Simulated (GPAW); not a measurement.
# GaN (P6_3mc): G0W0 with GPAW, start to end

Aim: the G0W0 gap of GaN (P6_3mc) on PBE, step by step.

Program: GPAW 26.7.0. Level of theory: PBE and many-body steps on it, plane waves. Results are calculated unless marked as measured.

The database entry behind the starting cell has ideal inner coordinates that were not refined, so it need not match the best structure at ambient conditions.

## (1) The structure

Symmetry: P6_3mc, No. 186, hexagonal system. The conventional cell has a = 3.190 Å, b = 3.190 Å, c = 5.189 Å, α = 90.00°, β = 90.00°, γ = 120.00°. Nearest to Ga lie 4 N at 1.95 Å. Nearest to N lie 4 Ga at 1.95 Å. Farther neighbours and most contacts between anions are not listed.

The cell and positions come from the Crystallography Open Database and are kept as given unless a step says otherwise.

## (2) Ground state

This step: GPAW 26.7.0; DFT, PBE, plane waves, PAW.

The ground-state density comes first.

run.py

```python
import json
import numpy as np
from gpaw.mpi import world
from ase import Atoms
from gpaw import GPAW, PW, FermiDirac

atoms = Atoms(['Ga', 'Ga', 'N', 'N'],
    cell=[[3.1900000000, 0.0000000000, 0.0000000000],
      [-1.5950000000, 2.7626210381, 0.0000000000],
      [0.0000000000, 0.0000000000, 5.1890000000]],
    scaled_positions=[[0.6666666667, 0.3333333333, 0.0000000000],
      [0.3333333333, 0.6666666667, 0.5000000000],
      [0.6666666667, 0.3333333333, 0.3750000000],
      [0.3333333333, 0.6666666667, 0.8750000000]],
    pbc=(True, True, True))
calc = GPAW(mode=PW(600),
    xc='PBE',
    kpts={'size': (9, 9, 6), 'gamma': True},
    occupations=FermiDirac(0.001),
    nbands=-8,
    convergence={'density': 1e-6, 'bands': -3},
    maxiter=100,
    txt='gs.txt')
atoms.calc = calc
res = {'energy': atoms.get_potential_energy()}
kpts = calc.get_ibz_k_points()
res['kpts'] = kpts
res['eigenvalues'] = [calc.get_eigenvalues(kpt=k) for k in range(len(kpts))]
res['n_electrons'] = calc.get_number_of_electrons()
calc.write('gs.gpw')

if world.rank == 0:
    with open('result.json', 'w') as f:
        json.dump(res, f, default=lambda x: x.tolist())
```

On the command line:

```bash
$ mpirun -n 8 gpaw python run.py
```

Numbers of over 12 decimals in the logs are rounded to 6 here.

The log of the run:

```text
__  _  _
 | _ |_)|_||  |
 |__||  | ||/\| - 26.7.0

Input parameters:
  mode=PW(ecut=600.0),
  convergence={'density': 1e-06, 'bands': -3},
  kpts=MonkhorstPack(size=(9, 9, 6), gamma=True),
  maxiter=100,
  nbands=-8,
  occupations=Occupations(name='fermi-dirac', width=0.001, fixmagmom=False),
  xc=XC(name='PBE')
  [... matrices ...]
Diagonalizing LCAO Hamiltonian
Converting LCAO to pw mode

        N

        Ga
           N

           Ga

Atoms  # Å, Bohr magnetons
|   | symbol |         x |        y |        z |    initial magnetic moments |
| 0 |     Ga |  1.595000 | 0.920874 | 0.000000 | ( 0.0000,  0.0000,  0.0000) |
| 1 |     Ga | -0.000000 | 1.841747 | 2.594500 | ( 0.0000,  0.0000,  0.0000) |
| 2 |      N |  1.595000 | 0.920874 | 1.945875 | ( 0.0000,  0.0000,  0.0000) |
| 3 |      N | -0.000000 | 1.841747 | 4.540375 | ( 0.0000,  0.0000,  0.0000) |

Unit cell  # Å
| periodic |         x |        y |        z |  lengths |     angles |
|      yes |  3.190000 | 0.000000 | 0.000000 | 3.190000 |  90.000000 |
|      yes | -1.595000 | 2.762621 | 0.000000 | 3.190000 |  90.000000 |
|      yes |  0.000000 | 0.000000 | 5.189000 | 5.189000 | 120.000000 |

Number of symmetries: 6
Symmetry operations  # r_c * U_cc + t_c -> r_c
|   | kind |            matrix            |
| 0 |  σ   |  1, 1, 0,  0,-1, 0,  0, 0, 1 |
| 1 |  E   |  1, 0, 0,  0, 1, 0,  0, 0, 1 |
| 2 |  C3  |  0, 1, 0, -1,-1, 0,  0, 0, 1 |
| 3 |  σ   |  0,-1, 0, -1, 0, 0,  0, 0, 1 |
| 4 |  σ   | -1, 0, 0,  1, 1, 0,  0, 0, 1 |
| 5 |  C3  | -1,-1, 0,  1, 0, 0,  0, 0, 1 |

BZ-sampling:
  Number of BZ points: 486
  Number of IBZ points: 62

  Monkhorst-Pack size: [9, 9, 6]
  Monkhorst-Pack shift: [0.0, 0.0, 0.083333]

K-points  # in reciprocal-cell coordinates
|     |                                coordinates |     weight |
|   0 | (  0.00000000,   0.00000000,   0.00000000) | 0.00205761 |
|   1 | (  0.00000000,   0.00000000,   0.16666667) | 0.00411523 |
|   2 | (  0.00000000,   0.00000000,   0.33333333) | 0.00411523 |
|   3 | (  0.00000000,   0.00000000,   0.50000000) | 0.00205761 |
|   4 | (  0.11111111,   0.00000000,  -0.33333333) | 0.01234568 |
|   5 | (  0.11111111,   0.00000000,  -0.16666667) | 0.01234568 |
|   6 | (  0.11111111,   0.00000000,   0.00000000) | 0.01234568 |
|   7 | (  0.11111111,   0.00000000,   0.16666667) | 0.01234568 |
|   8 | (  0.11111111,   0.00000000,   0.33333333) | 0.01234568 |
|   9 | (  0.11111111,   0.00000000,   0.50000000) | 0.01234568 |
| ... |                                            |            |
|  61 | (  0.44444444,   0.44444444,   0.50000000) | 0.01234568 |

Plane wave coefficients: 1542
Cutoff: 600.0 eV

Spin-components: 1 (collinear spins)
Bands:           16
Projectors:      20
Spin-degeneracy: 2
Datatype:        complex128

  Storage: CPU
  Wave functions: 24_141_312 bytes (3_017_664 per core)
  Projectors: 34_703_136 bytes (4_337_892 per core)
  [... matrices ...]
Parallelization:
  kpt:    8
  domain: 1
  band:   1

Density:
  Valence electrons: 16.0
  Components: 1
  Grid points: [20 20 30]
  Charge: 0.0  # |e|

Potential:
  Grid points: [20 20 30]

species:
  Ga:
    name:    Gallium
    Z:       31.0
    valence: 3
    core:    28
    charge:  0.0  # [|e|]
    compensation charges:
      type: gauss
      rc: 0.37  # [Å]
      lmax: 2
    cutoffs:
      filter: 2.06  # [Å]
      core: 4.17  # [Å]
    projectors
    | kind |    occ | energy [eV] | rcut [Å] |
    |   4s |  2.000 |      -8.945 |    1.164 |
    |   4p |  1.000 |      -2.580 |    1.164 |
    |    s |        |      18.266 |    1.164 |
    |    p |        |      24.631 |    1.164 |
    |    d |        |       0.000 |    1.164 |

    Using partial waves for Ga as LCAO basis

  N:
    name:    Nitrogen
    Z:       7.0
    valence: 5
    core:    2
    charge:  0.0  # [|e|]
    compensation charges:
      type: gauss
      rc: 0.18  # [Å]
      lmax: 2
    cutoffs:
      filter: 1.11  # [Å]
      core: 0.96  # [Å]
    projectors
    | kind |    occ | energy [eV] | rcut [Å] |
    |   2s |  2.000 |     -18.583 |    0.603 |
    |   2p |  3.000 |      -7.089 |    0.529 |
    |    s |        |       8.629 |    0.603 |
    |    p |        |      20.123 |    0.529 |
    |    d |        |       0.000 |    0.577 |

    Using partial waves for N as LCAO basis

Reference energy: -108732.786066  # eV

eigensolver:
  PPCG
  Converge bands: -3
  niter=2

density mixing:
  MSR1-Mixer
  Pratt-step length: 0.05
  Maximum mixing coefficient: 0.75
  Old densities: 10
  SVD Regularization: 0.005
  Good broyden scale: 1.0
  Trust region scale: 1.0
  Backstep threshold: 4.0
  History deletion threshold: 6.0
  Fourier metric: weight=20.0, sigma=0.015

occupation numbers:
  Fermi-Dirac:
    width: 0.0010  # eV

poisson solver:
  ecut: 4800.0  # eV

xc functional:
  name: PBE with 2 nearest neighbor stencil

Initialization done in: 2.512 s

convergence criteria:
- Maximum integral of absolute [dens]ity change: 1e-06 electrons / valence electron
- Maximum [total energy] change in last 3 cyles: 0.0005 eV / valence electron
- Maximum integral of absolute [eigenst]ate change: 4e-08 eV^2 / valence electron
maximum number of iterations: 100

SCF iterations
|iter     |     time |      energy | eigst |  dens |
|iter:   1|  |  -27.402205 | +0.60 |       |
|iter:   2|  |  -26.450807 | -0.99 | -0.57 |
|iter:   3|  |  -23.866903 | -0.30 | -0.62 |
|iter:   4|  |  -23.865116 | -2.49 | -1.30 |
|iter:   5|  |  -23.866050c| -3.14 | -1.57 |
|iter:   6|  |  -23.866075c| -4.63 | -2.87 |
|iter:   7|  |  -23.866096c| -5.51 | -3.19 |
|iter:   8|  |  -23.866096c| -6.62 | -4.28 |
|iter:   9|  |  -23.866096c| -7.37 | -4.91 |
|iter:  10|  |  -23.866096c| -8.25c| -5.75 |
|iter:  11|  |  -23.866096c| -8.56c| -6.52c|

Converged in 11 steps
SCF loop duration: 6.863 s (0.624 s/step)
Energy contributions relative to reference atoms: (reference = -108732.786066)
  [... matrices ...]
Energy contributions:
  Kinetic:          65.777470
  Coulomb:         -57.179682
  Zero:              0.114781
  External:          0.000000
  Xc:              -32.578665
  Entropy:          -0.000000
  Spinorbit:         0.000000
  ----------------------------
  Free energy:     -23.866096
  Extrapolated:    -23.866096

dipole moment: (-0.000023, -0.000040, -11.660131)  # |e|*Ang

Fermi level: 6.669
Eigenvalues  # (at kpt = [0.000, 0.000, 0.000])
| band index |      eig [eV] | occ [0-2] |
|          0 |        -9.491 |     2.000 |
|          1 |        -7.159 |     2.000 |
|          2 |        -0.591 |     2.000 |
|          3 |         5.403 |     2.000 |
|          4 |         5.403 |     2.000 |
|          5 |         6.377 |     2.000 |
|          6 |         6.449 |     2.000 |
|          7 |         6.449 |     2.000 |
|          8 |         8.419 |     0.000 |
|          9 |        10.775 |     0.000 |
|         10 |        15.730 |     0.000 |
|         11 |        16.389 |     0.000 |
|         12 |        16.389 |     0.000 |
|         13 |        17.283 |     0.000 |
|         14 |        18.209 |     0.000 |
|         15 |        18.209 |     0.000 |

Gap: 1.970 eV
Transition (v -> c):
  (s=0, k=0, n=7, [0.00, 0.00, 0.00]) -> (s=0, k=0, n=8, [0.00, 0.00, 0.00])
No difference between direct/indirect transitions
# Writing to gs.gpw (mode='')
  [... matrices ...]
```

Run time: 12 s. Hardware: 8 MPI ranks of Intel Xeon 6975P-C (Granite Rapids), shared host; peak memory 1.3 GiB; 75 s of CPU time.

Numbers from this step:

```
total energy               : -23.87 eV
gap                        : 1.970 eV
k of the valence top       : 0, 0, 0
k of the conduction bottom : 0, 0, 0
least direct gap           : 1.970 eV
```

The gap is direct, at Γ.

## (3) Bands along the symmetry lines

The cheap functional maps the bands first; the places of the edges decide which points the dearer methods must see.

run.py

```python
import json
import numpy as np
from gpaw.mpi import world
from gpaw import GPAW

path = [[0.000000, 0.000000, 0.000000],
    [0.062500, 0.000000, 0.000000],
    [0.125000, 0.000000, 0.000000],
    [0.187500, 0.000000, 0.000000],
    [0.250000, 0.000000, 0.000000],
    [0.312500, 0.000000, 0.000000],
    [0.375000, 0.000000, 0.000000],
    [0.437500, 0.000000, 0.000000],
    [0.500000, 0.000000, 0.000000],
    [0.479167, 0.041667, 0.000000],
    [0.458333, 0.083333, 0.000000],
    [0.437500, 0.125000, 0.000000],
    [0.416667, 0.166667, 0.000000],
    [0.395833, 0.208333, 0.000000],
    [0.375000, 0.250000, 0.000000],
    [0.354167, 0.291667, 0.000000],
    [0.333333, 0.333333, 0.000000],
    [0.291667, 0.291667, 0.000000],
    [0.250000, 0.250000, 0.000000],
    [0.208333, 0.208333, 0.000000],
    [0.166667, 0.166667, 0.000000],
    [0.125000, 0.125000, 0.000000],
    [0.083333, 0.083333, 0.000000],
    [0.041667, 0.041667, 0.000000],
    [0.000000, 0.000000, 0.000000],
    [0.000000, 0.000000, 0.062500],
    [0.000000, 0.000000, 0.125000],
    [0.000000, 0.000000, 0.187500],
    [0.000000, 0.000000, 0.250000],
    [0.000000, 0.000000, 0.312500],
    [0.000000, 0.000000, 0.375000],
    [0.000000, 0.000000, 0.437500],
    [0.000000, 0.000000, 0.500000],
    [0.062500, 0.000000, 0.500000],
    [0.125000, 0.000000, 0.500000],
    [0.187500, 0.000000, 0.500000],
    [0.250000, 0.000000, 0.500000],
    [0.312500, 0.000000, 0.500000],
    [0.375000, 0.000000, 0.500000],
    [0.437500, 0.000000, 0.500000],
    [0.500000, 0.000000, 0.500000],
    [0.479167, 0.041667, 0.500000],
    [0.458333, 0.083333, 0.500000],
    [0.437500, 0.125000, 0.500000],
    [0.416667, 0.166667, 0.500000],
    [0.395833, 0.208333, 0.500000],
    [0.375000, 0.250000, 0.500000],
    [0.354167, 0.291667, 0.500000],
    [0.333333, 0.333333, 0.500000],
    [0.291667, 0.291667, 0.500000],
    [0.250000, 0.250000, 0.500000],
    [0.208333, 0.208333, 0.500000],
    [0.166667, 0.166667, 0.500000],
    [0.125000, 0.125000, 0.500000],
    [0.083333, 0.083333, 0.500000],
    [0.041667, 0.041667, 0.500000],
    [0.000000, 0.000000, 0.500000],
    [0.500000, 0.000000, 0.500000],
    [0.500000, 0.000000, 0.437500],
    [0.500000, 0.000000, 0.375000],
    [0.500000, 0.000000, 0.312500],
    [0.500000, 0.000000, 0.250000],
    [0.500000, 0.000000, 0.187500],
    [0.500000, 0.000000, 0.125000],
    [0.500000, 0.000000, 0.062500],
    [0.500000, 0.000000, 0.000000],
    [0.333333, 0.333333, 0.500000],
    [0.333333, 0.333333, 0.437500],
    [0.333333, 0.333333, 0.375000],
    [0.333333, 0.333333, 0.312500],
    [0.333333, 0.333333, 0.250000],
    [0.333333, 0.333333, 0.187500],
    [0.333333, 0.333333, 0.125000],
    [0.333333, 0.333333, 0.062500],
    [0.333333, 0.333333, 0.000000]]
calc = GPAW('gs.gpw').fixed_density(kpts=path,
    symmetry='off',
    nbands=18,
    convergence={'bands': 14},
    txt='bands.txt')
res = {}
kpts = calc.get_ibz_k_points()
res['kpts'] = kpts
res['eigenvalues'] = [calc.get_eigenvalues(kpt=k) for k in range(len(kpts))]
res['n_electrons'] = calc.get_number_of_electrons()

if world.rank == 0:
    with open('result.json', 'w') as f:
        json.dump(res, f, default=lambda x: x.tolist())
```

On the command line:

```bash
$ mpirun -n 8 gpaw python run.py
```

The log of the run:

```text
Diagonalizing LCAO Hamiltonian
Converting LCAO to pw mode
convergence criteria:
- Maximum integral of absolute [eigenst]ate change: 4e-08 eV^2 / valence electron
maximum number of iterations: 100

SCF iterations
|iter     |     time |      energy | eigst |  dens |
|iter:   1|  |             | +0.86 |       |
|iter:   2|  |             | -0.86 |       |
|iter:   3|  |             | -2.57 |       |
|iter:   4|  |             | -4.23 |       |
|iter:   5|  |             | -5.71 |       |
|iter:   6|  |             | -7.24 |       |
|iter:   7|  |             | -7.95c|       |
SCF steps: 7
  __  _  _
 | _ |_)|_||  |
 |__||  | ||/\| - 26.7.0

Input parameters:
  mode=PW(ecut=600.0),
  convergence={'bands': 14},
  gpts=array([20, 20, 30]),
  kpts=KPoints(kpts=array([[0.      , 0.      , 0.      ],
         [0.0625  , 0.      , 0.      ],
         [0.125   , 0.      , 0.      ],
         [0.1875  , 0.      , 0.      ],
[...]
[0.479167, 0.041667, 0.      ],
         [0.458333, 0.083333, 0.      ],
[...]
[0.416667, 0.166667, 0.      ],
[...]
[0.5     , 0.      , 0.0625  ],
         [0.5     , 0.      , 0.      ],
[...]
[0.333333, 0.333333, 0.125   ],
         [0.333333, 0.333333, 0.0625  ],
         [0.333333, 0.333333, 0.      ]])),
  maxiter=100,
  nbands=18,
  occupations=Occupations(name='fermi-dirac', width=0.001, fixmagmom=False),
  parallel={},
  symmetry=Symmetry(point_group=False, time_reversal=False),
  xc=XC(name='PBE')
  [... matrices ...]
timing:  # [seconds]
  Total: 0.102  # ━━━━━━━━━━━━━━━━━━━━━━━━━━━━━━━━━━━━━━━━━━━━━━━━━━━━━━━━━━━
```

Wall time 8.8 s (8 MPI ranks); peak memory 1.4 GiB.

Numbers from this step:

| Quantity | Value |
| --- | --- |
| gap | 1.970 eV |
| k of the valence top | 0, 0, 0 |
| k of the conduction bottom | 0, 0, 0 |
| least direct gap | 1.970 eV |

The gap is 1.970 eV, as in the run before at this level.

Electronic bands along the path, in eV, zero at the top of the highest filled band; v1 is the highest filled band, c1 the lowest empty one:

```csv
point,v4,v3,v2,v1,c1,c2,c3,c4
Γ,-1.05,-0.07,0.00,0.00,1.97,4.33,9.28,9.94
halfway,-2.94,-1.98,-0.74,-0.49,4.36,6.00,7.44,8.59
M,-4.21,-2.71,-2.26,-0.98,5.11,5.62,6.11,8.69
halfway,-4.20,-3.53,-2.41,-1.89,5.64,6.69,6.69,8.53
K,-5.24,-3.02,-3.02,-2.72,5.17,7.90,7.90,8.46
halfway,-3.77,-2.39,-1.03,-0.93,5.00,6.96,7.33,7.72
Γ,-1.05,-0.07,0.00,0.00,1.97,4.33,9.28,9.94
halfway,-0.90,-0.90,-0.17,-0.17,3.17,4.43,8.90,9.64
A,-0.54,-0.54,-0.54,-0.54,4.31,4.31,8.57,8.57
halfway,-2.09,-2.09,-1.29,-1.29,5.30,5.30,7.73,7.73
L,-1.92,-1.92,-1.91,-1.91,4.44,4.44,7.86,7.86
halfway,-3.21,-3.21,-1.58,-1.58,5.41,5.41,8.18,8.18
H,-4.20,-4.20,-1.47,-1.47,6.49,6.49,7.37,7.37
halfway,-2.14,-2.14,-1.80,-1.80,5.73,5.73,7.74,7.74
A,-0.54,-0.54,-0.54,-0.54,4.31,4.31,8.57,8.57
jump to L,-1.92,-1.92,-1.91,-1.91,4.44,4.44,7.86,7.86
halfway,-3.31,-2.49,-1.71,-1.28,4.35,5.14,7.64,7.92
M,-4.21,-2.71,-2.26,-0.98,5.11,5.62,6.11,8.69
jump to H,-4.20,-4.20,-1.47,-1.47,6.49,6.49,7.37,7.37
halfway,-4.97,-3.23,-2.20,-2.20,5.93,7.27,7.27,8.25
K,-5.24,-3.02,-3.02,-2.72,5.17,7.90,7.90,8.46
```

## (4) Empty states on the mesh, 6×6×4 mesh, 113 bands

The sums over transitions need many empty states on a uniform mesh; this step solves for them.

run.py

```python
import json
import numpy as np
from gpaw.mpi import world
from gpaw import GPAW

calc = GPAW('gs.gpw').fixed_density(kpts={'size': (6, 6, 4), 'gamma': True},
    parallel={'domain': 1, 'band': 1},
    txt='nscf.txt')
calc.diagonalize_full_hamiltonian(nbands=113)
calc.write('full.gpw', mode='all')
res = {}
kpts = calc.get_ibz_k_points()
res['kpts'] = kpts
res['eigenvalues'] = [calc.get_eigenvalues(kpt=k) for k in range(len(kpts))]
res['n_electrons'] = calc.get_number_of_electrons()

if world.rank == 0:
    with open('result.json', 'w') as f:
        json.dump(res, f, default=lambda x: x.tolist())
```

On the command line:

```bash
$ mpirun -n 8 gpaw python run.py
```

The log of the run:

```text
Diagonalizing LCAO Hamiltonian
Converting LCAO to pw mode
convergence criteria:
- Maximum integral of absolute [eigenst]ate change: 4e-08 eV^2 / valence electron
maximum number of iterations: 100

SCF iterations
|iter     |     time |      energy | eigst |  dens |
|iter:   1|  |             | +0.73 |       |
|iter:   2|  |             | -0.93 |       |
|iter:   3|  |             | -2.01 |       |
[...]
|iter:   7|  |             | -6.35 |       |
|iter:   8|  |             | -7.22 |       |
|iter:   9|  |             | -8.03c|       |
SCF steps: 9
  __  _  _
 | _ |_)|_||  |
 |__||  | ||/\| - 26.7.0

Input parameters:
  mode=PW(ecut=600.0),
  convergence={'density': 1e-06, 'bands': -3},
  gpts=array([20, 20, 30]),
  kpts=MonkhorstPack(size=(6, 6, 4), gamma=True),
  maxiter=100,
  nbands=16,
  occupations=Occupations(name='fermi-dirac', width=0.001, fixmagmom=False),
  parallel={'domain': 1, 'band': 1},
  xc=XC(name='PBE')
Matrix size: 1533x1533
# Writing to full.gpw (mode='all')
  [... matrices ...]

timing:  # [seconds]
  Total: 9.485  # ━━━━━━━━━━━━━━━━━━━━━━━━━━━━━━━━━━━━━━━━━━━━━━━━━━━━━━━━━━━
```

The job ended after 16 s (8 MPI ranks; peak memory 2.7 GiB; 1.9 min of CPU time).

This step gave:

```yaml
gap: 1.970 eV
k_of_the_valence_top: 0, 0, 0
k_of_the_conduction_bottom: 0, 0, 0
least_direct_gap: 1.970 eV
k_points_computed: 24
lowest_point_of_the_top_converged_band_above_the_valence_top: 82.6615 eV
```

On this mesh the gap is 1.970 eV.

(Continued in part 2 of 2.)

[Paths, hosts, dates, memory and timing lines, banners, echoed tables and standing remarks are left out of the program output.]

[Logs are printed without paths, hosts, clocks, repeated set-up lines and the standing remarks that a program may print on its own settings, such as how far it seeks lower states.]

[Runs of the session that timed out or met a known fault of the program may be left out.]

[Hosts, paths, dates, database ids (printed as entryN), source tags and the programs' standing remarks are cut or masked in the printed files.]
